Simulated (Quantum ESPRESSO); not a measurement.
**BN (P6_3/mmc): a volume series of phonon spectra**

Wanted: mode Grüneisen parameters of BN and a free-energy fit over volumes.

Measurements to reproduce:
- volume expansion coefficient 39.6 1e-6/K near room temperature (given in “Anisotropic thermo-mechanical response of layered hexagonal boron nitride and black phosphorus: application as a simultaneous pressure and temperature sensor”, 2023, arxiv:2307.07533)

Program: Quantum ESPRESSO 7.5. Level of theory: DFT PBEsol, scalar-relativistic, plane waves, GBRV ultrasoft pseudopotentials. Results are calculated unless marked as measured.

The database entry behind the starting cell differs from later determinations by our own check (about 0.3 % short, minor phase), so it need not match the best structure at ambient conditions.

## (1) The structure

Symmetry: P6_3/mmc, No. 194, hexagonal system. Conventional cell: a = 2.498 Å, b = 2.498 Å, c = 6.636 Å, α = 90.00°, β = 90.00°, γ = 120.00°. B has 3 N at 1.44 Å nearest. Nearest to N lie 3 B at 1.44 Å. Farther neighbours and most contacts between anions are not listed.

Structure file:

```cif
data_structure
_symmetry_space_group_name_H-M 'P6_3/mmc'
_symmetry_Int_Tables_number 194
_cell_length_a 2.4982
_cell_length_b 2.4982
_cell_length_c 6.6357
_cell_angle_alpha 90.000
_cell_angle_beta 90.000
_cell_angle_gamma 120.000
_cell_volume 35.87
loop_
_atom_site_label
_atom_site_type_symbol
_atom_site_symmetry_multiplicity
_atom_site_Wyckoff_symbol
_atom_site_fract_x
_atom_site_fract_y
_atom_site_fract_z
_atom_site_occupancy
B1 B 2 c 0.33333 0.66667 0.25000 1
N1 N 2 d 0.33333 0.66667 0.75000 1
```

## (2) A first coarse run

A cheap single point shows whether the cell is a metal or an insulator and how far it is from rest; that sets the k-mesh and the occupations of what follows.

probe.in

```
&control
   calculation = 'scf'
   prefix = 'x'
   outdir = './tmp'
   pseudo_dir = './pseudo'
   tprnfor = .true.
   tstress = .true.
   verbosity = 'high'
/
&system
   ibrav = 0
   nat = 4
   ntyp = 2
   ecutwfc = 45.0
   ecutrho = 270.0
   occupations = 'smearing'
   smearing = 'gaussian'
   degauss = 0.01
/
&electrons
   conv_thr = 1.0d-07
   mixing_beta = 0.7
   electron_maxstep = 100
/
ATOMIC_SPECIES
 B      10.8100  B.upf
 N      14.0070  N.upf
CELL_PARAMETERS angstrom
     2.498240000    0.000000000    0.000000000
    -1.249120000    2.163539305    0.000000000
     0.000000000    0.000000000    6.635700000
ATOMIC_POSITIONS crystal
 B      0.333333333   0.666666667   0.250000000
 B      0.666666667   0.333333333   0.750000000
 N      0.333333333   0.666666667   0.750000000
 N      0.666666667   0.333333333   0.250000000
K_POINTS automatic
 9 9 4 0 0 0
```

Started as:

```console
$ OMP_NUM_THREADS=1 mpirun -n 8 pw.x -nk 8 -in probe.in > probe.out
```

The program printed:

```text
Program PWSCF v.7.5

     This program is part of the open-source Quantum ESPRESSO suite
     for quantum simulation of materials; please cite
         "P. Giannozzi et al., J. Phys.:Condens. Matter 21 395502 (2009);
         "P. Giannozzi et al., J. Phys.:Condens. Matter 29 465901 (2017);
         "P. Giannozzi et al., J. Chem. Phys. 152 154105 (2020);
     in publications or presentations arising from this work. More details at

     Message from routine setup:
     using ibrav=0 with symmetry is DISCOURAGED, use correct ibrav instead

     G-vector sticks info
     --------------------
     sticks:   dense  smooth     PW     G-vecs:    dense   smooth      PW
     Sum         421     283     85                18101     9887    1795

     Using Slab Decomposition

     bravais-lattice index     =            0
     lattice parameter (alat)  =       4.7210  a.u.
     unit-cell volume          =     242.0373 (a.u.)^3
     number of atoms/cell      =            4
     number of atomic types    =            2
     number of electrons       =        16.00
     number of Kohn-Sham states=           12
     kinetic-energy cutoff     =      45.0000  Ry
     charge density cutoff     =     270.0000  Ry
     scf convergence threshold =      1.0E-07
     mixing beta               =       0.7000
     number of iterations used =            8  plain     mixing
     Exchange-correlation= SLA  PW   PSX  PSC
                           (   1   4  10   8   0   0   0)

     celldm(1)=   4.720989  celldm(2)=   0.000000  celldm(3)=   0.000000
     celldm(4)=   0.000000  celldm(5)=   0.000000  celldm(6)=   0.000000

     crystal axes: (cart. coord. in units of alat)
               a(1) = (   1.000000   0.000000   0.000000 )
               a(2) = (  -0.500000   0.866025   0.000000 )
               a(3) = (   0.000000   0.000000   2.656150 )

     reciprocal axes: (cart. coord. in units 2 pi/alat)
               b(1) = (  1.000000  0.577350 -0.000000 )
               b(2) = (  0.000000  1.154701  0.000000 )
               b(3) = (  0.000000 -0.000000  0.376485 )

     PseudoPot. # 1 for B  read from file:
     ./pseudo/B.upf
     Pseudo is Ultrasoft + core correction, Zval =  3.0
     Using radial grid of  781 points,  4 beta functions with:
                l(1) =   0
                l(2) =   0
                l(3) =   1
                l(4) =   1
     Q(r) pseudized with  8 coefficients,  rinner =    1.100   1.100   1.100

     PseudoPot. # 2 for N  read from file:
     ./pseudo/N.upf
     Pseudo is Ultrasoft + core correction, Zval =  5.0
     Using radial grid of  729 points,  4 beta functions with:
                l(1) =   0
                l(2) =   0
                l(3) =   1
                l(4) =   1
     Q(r) pseudized with  8 coefficients,  rinner =    0.900   0.900   0.900

     atomic species   valence    mass     pseudopotential
     B                 3.00    10.81000     B ( 1.00)
     N                 5.00    14.00700     N ( 1.00)

     24 Sym. Ops., with inversion, found (12 have fractional translation)

                                    s                        frac. trans.

      isym =  1     identity

 cryst.   s( 1) = (     1          0          0      )
                  (     0          1          0      )
                  (     0          0          1      )

 cart.    s( 1) = (  1.0000000  0.0000000  0.0000000 )
                  (  0.0000000  1.0000000  0.0000000 )
                  (  0.0000000  0.0000000  1.0000000 )

      isym =  2     180 deg rotation - cart. axis [0,0,1]

 cryst.   s( 2) = (    -1          0          0      )    f =(  0.0000000 )
                  (     0         -1          0      )       (  0.0000000 )
                  (     0          0          1      )       ( -0.5000000 )

 cart.    s( 2) = ( -1.0000000  0.0000000  0.0000000 )    f =(  0.0000000 )
                  (  0.0000000 -1.0000000  0.0000000 )       (  0.0000000 )
                  (  0.0000000  0.0000000  1.0000000 )       ( -1.3280750 )

      isym =  3     180 deg rotation - cart. axis [0,1,0]

 cryst.   s( 3) = (    -1          0          0      )    f =(  0.0000000 )
                  (     1          1          0      )       (  0.0000000 )
                  (     0          0         -1      )       (  0.5000000 )

 cart.    s( 3) = ( -1.0000000  0.0000000  0.0000000 )    f =(  0.0000000 )
                  (  0.0000000  1.0000000  0.0000000 )       (  0.0000000 )
                  (  0.0000000  0.0000000 -1.0000000 )       (  1.3280750 )

      isym =  4     180 deg rotation - cart. axis [1,0,0]

 cryst.   s( 4) = (     1          0          0      )
                  (    -1         -1          0      )
                  (     0          0         -1      )

 cart.    s( 4) = (  1.0000000  0.0000000  0.0000000 )
                  (  0.0000000 -1.0000000  0.0000000 )
                  (  0.0000000  0.0000000 -1.0000000 )

      isym =  5      60 deg rotation - cryst. axis [0,0,1]

 cryst.   s( 5) = (     1          1          0      )    f =(  0.0000000 )
                  (    -1          0          0      )       (  0.0000000 )
                  (     0          0          1      )       ( -0.5000000 )

 cart.    s( 5) = (  0.5000000 -0.8660254  0.0000000 )    f =(  0.0000000 )
                  (  0.8660254  0.5000000  0.0000000 )       (  0.0000000 )
                  (  0.0000000  0.0000000  1.0000000 )       ( -1.3280750 )

      isym =  6      60 deg rotation - cryst. axis [0,0,-1]

 cryst.   s( 6) = (     0         -1          0      )    f =(  0.0000000 )
                  (     1          1          0      )       ( -0.0000000 )
                  (     0          0          1      )       ( -0.5000000 )

 cart.    s( 6) = (  0.5000000  0.8660254  0.0000000 )    f =(  0.0000000 )
                  ( -0.8660254  0.5000000  0.0000000 )       ( -0.0000000 )
                  (  0.0000000  0.0000000  1.0000000 )       ( -1.3280750 )

      isym =  7     120 deg rotation - cryst. axis [0,0,1]

 cryst.   s( 7) = (     0          1          0      )
                  (    -1         -1          0      )
                  (     0          0          1      )

 cart.    s( 7) = ( -0.5000000 -0.8660254  0.0000000 )
                  (  0.8660254 -0.5000000  0.0000000 )
                  (  0.0000000  0.0000000  1.0000000 )

      isym =  8     120 deg rotation - cryst. axis [0,0,-1]

 cryst.   s( 8) = (    -1         -1          0      )
                  (     1          0          0      )
                  (     0          0          1      )

 cart.    s( 8) = ( -0.5000000  0.8660254  0.0000000 )
[...]
k = 0.1111 0.4491 0.0000 (  1237 PWs)   bands (ev):

[...]
k = 0.1111 0.4491 0.0941 (  1240 PWs)   bands (ev):

[...]
k = 0.1111 0.4491-0.1882 (  1232 PWs)   bands (ev):

[...]
k = 0.1111 0.5774 0.0000 (  1245 PWs)   bands (ev):

[...]
k = 0.1111 0.5774 0.0941 (  1238 PWs)   bands (ev):

[...]
k = 0.1111 0.5774-0.1882 (  1242 PWs)   bands (ev):

[...]
k = 0.2222 0.3849 0.0000 (  1241 PWs)   bands (ev):

[...]
k = 0.2222 0.3849 0.0941 (  1241 PWs)   bands (ev):

[...]
occupation numbers
[...]
k = 0.2222 0.3849-0.1882 (  1238 PWs)   bands (ev):

[...]
occupation numbers
[...]
k = 0.2222 0.5132 0.0000 (  1243 PWs)   bands (ev):

[...]
occupation numbers
[...]
k = 0.2222 0.5132 0.0941 (  1242 PWs)   bands (ev):

[...]
occupation numbers
[...]
k = 0.2222 0.5132-0.1882 (  1244 PWs)   bands (ev):

    -9.5486  -9.5486  -3.4820  -3.4820  -1.4050  -1.4050   4.1376   4.1376
     9.6949   9.6949  16.8914  16.8914

     occupation numbers
     1.0000   1.0000   1.0000   1.0000   1.0000   1.0000   1.0000   1.0000
     0.0000   0.0000   0.0000   0.0000

          k = 0.3333 0.5774 0.0000 (  1251 PWs)   bands (ev):

    -9.2048  -9.2048  -3.3645  -3.1988  -2.4249  -2.4249   4.6147   4.6147
     9.5390   9.5390  15.2299  17.8652

     occupation numbers
     1.0000   1.0000   1.0000   1.0000   1.0000   1.0000   1.0000   1.0000
     0.0000   0.0000   0.0000   0.0000

          k = 0.3333 0.5774 0.0941 (  1248 PWs)   bands (ev):

    -9.2046  -9.2046  -3.3408  -3.2236  -2.4286  -2.4286   4.6565   4.6565
     9.4249   9.4249  15.5543  18.1969

     occupation numbers
     1.0000   1.0000   1.0000   1.0000   1.0000   1.0000   1.0000   1.0000
     0.0000   0.0000   0.0000   0.0000

          k = 0.3333 0.5774-0.1882 (  1260 PWs)   bands (ev):

    -9.2044  -9.2044  -3.2828  -3.2828  -2.4323  -2.4323   4.6994   4.6994
     9.3124   9.3124  16.4694  16.4694

     occupation numbers
     1.0000   1.0000   1.0000   1.0000   1.0000   1.0000   1.0000   1.0000
     0.0000   0.0000   0.0000   0.0000

     the Fermi energy is     6.8029 ev

!    total energy              =     -53.28728604 Ry
     estimated scf accuracy    <       0.00000001 Ry
     smearing contrib. (-TS)   =      -0.00000000 Ry
     internal energy E=F+TS    =     -53.28728604 Ry

     The total energy is F=E-TS. E is the sum of the following terms:
     one-electron contribution =     -16.09143994 Ry
     hartree contribution      =      16.33099020 Ry
     xc contribution           =     -16.78257014 Ry
     ewald contribution        =     -36.74426616 Ry

     convergence has been achieved in   7 iterations

     Forces acting on atoms (cartesian axes, Ry/au):

     atom    1 type  1   force =    -0.00000000   -0.00000000   -0.00000000
     atom    2 type  1   force =     0.00000000    0.00000000    0.00000000
     atom    3 type  2   force =    -0.00000000   -0.00000000   -0.00000000
     atom    4 type  2   force =     0.00000000    0.00000000    0.00000000
     The non-local contrib.  to forces
     atom    1 type  1   force =     0.00000000    0.00000000    0.00000000
     atom    2 type  1   force =     0.00000000   -0.00000000    0.00000000
     atom    3 type  2   force =     0.00000000    0.00000000    0.00000000
     atom    4 type  2   force =     0.00000000   -0.00000000    0.00000000
     The ionic contribution  to forces
     atom    1 type  1   force =     0.00000002   -0.00000001   -0.00000000
     atom    2 type  1   force =    -0.00000002    0.00000001    0.00000000
     atom    3 type  2   force =     0.00000002   -0.00000001    0.00000000
     atom    4 type  2   force =    -0.00000002    0.00000001    0.00000000
     The local contribution  to forces
     atom    1 type  1   force =    -0.00000000    0.00000000    0.00000000
     atom    2 type  1   force =     0.00000001   -0.00000000    0.00000000
     atom    3 type  2   force =     0.00000002   -0.00000001   -0.00000001
     atom    4 type  2   force =    -0.00000006    0.00000003   -0.00000001
     The core correction contribution to forces
[...]
The Hubbard contrib.    to forces
     atom    1 type  1   force =     0.00000000    0.00000000    0.00000000
     atom    2 type  1   force =     0.00000000    0.00000000    0.00000000
     atom    3 type  2   force =     0.00000000    0.00000000    0.00000000
     atom    4 type  2   force =     0.00000000    0.00000000    0.00000000
     The SCF correction term to forces
     atom    1 type  1   force =    -0.00000000    0.00000000    0.00000000
     atom    2 type  1   force =    -0.00000000    0.00000000    0.00000000
     atom    3 type  2   force =    -0.00000000    0.00000000    0.00000000
     atom    4 type  2   force =     0.00000000   -0.00000000    0.00000000

     Total force =     0.000000     Total SCF correction =     0.000000

     Computing stress (Cartesian axis) and pressure

          total   stress  (Ry/bohr**3)                   (kbar)     P=       25.50
   0.00022778  -0.00000000   0.00000000           33.51       -0.00        0.00
   0.00000000   0.00022778   0.00000000            0.00       33.51        0.00
   0.00000000   0.00000000   0.00006445            0.00        0.00        9.48

     kinetic stress (kbar)  11686.62      0.00      0.00
                                0.00  11686.62      0.00
                               -0.00      0.00  12945.19

     local   stress (kbar) -20709.65     -0.00      0.00
                               -0.00 -20709.65      0.00
                                0.00      0.00  18890.47

     nonloc. stress (kbar)   2555.69      0.00      0.00
                                0.00   2555.69     -0.00
                                0.00     -0.00   2494.53

     hartree stress (kbar)   7418.94      0.00      0.00
                                0.00   7418.94     -0.00
                                0.00     -0.00  -4912.26

     exc-cor stress (kbar)  -1629.35      0.00      0.00
                                0.00  -1629.35      0.00
                                0.00      0.00  -1673.93

     corecor stress (kbar)  -1341.46     -0.00      0.00
                               -0.00  -1341.46     -0.00
                                0.00     -0.00  -1296.69

     ewald   stress (kbar)   2052.72      0.00      0.00
                                0.00   2052.72     -0.00
                                0.00     -0.00 -26437.82

     hubbard stress (kbar)      0.00      0.00      0.00
                                0.00      0.00      0.00
                                0.00      0.00      0.00

     DFT-D   stress (kbar)      0.00      0.00      0.00
[...]
XDM     stress (kbar)      0.00      0.00      0.00
[...]
dft-nl  stress (kbar)      0.00      0.00      0.00
                                0.00      0.00      0.00
                                0.00      0.00      0.00

     TS-vdW  stress (kbar)      0.00      0.00      0.00
                                0.00      0.00      0.00
                                0.00      0.00      0.00

     MDB     stress (kbar)      0.00      0.00      0.00
                                0.00      0.00      0.00
                                0.00      0.00      0.00

     3D-RISM stress (kbar)      0.00      0.00      0.00
                                0.00      0.00      0.00
                                0.00      0.00      0.00

     Writing all to output data dir ./tmp/x.save/ :
     XML data file, charge density, pseudopotentials, collected wavefunctions

   JOB DONE.
```

Wall time 2.4 s (8 MPI ranks of AMD EPYC 9B14 (Zen 4), shared host).

Numbers from this step:

```yaml
volume_per_atom: 8.967 Å³
pressure: 2.550 GPa
gap_on_the_k_mesh: 4.321 eV
```

The start is under 2.6 GPa at this level and looks like an insulator or semiconductor on this mesh.

(Part 1 of 9 ends here.)

[Logs are printed without paths, hosts, clocks, repeated set-up lines and the standing remarks that a program may print on its own settings, such as how far it seeks lower states.]

[Hosts, paths, dates, database ids (printed as entryN), source tags and the programs' standing remarks are cut or masked in the printed files.]

[A step with changed settings may run another functional than the one named; its input shows which.]

[Pressures of single members of a volume series are the stress at the run's cutoff; with an incomplete basis they can lie off −dE/dV of the same runs, and they are not shown converged.]
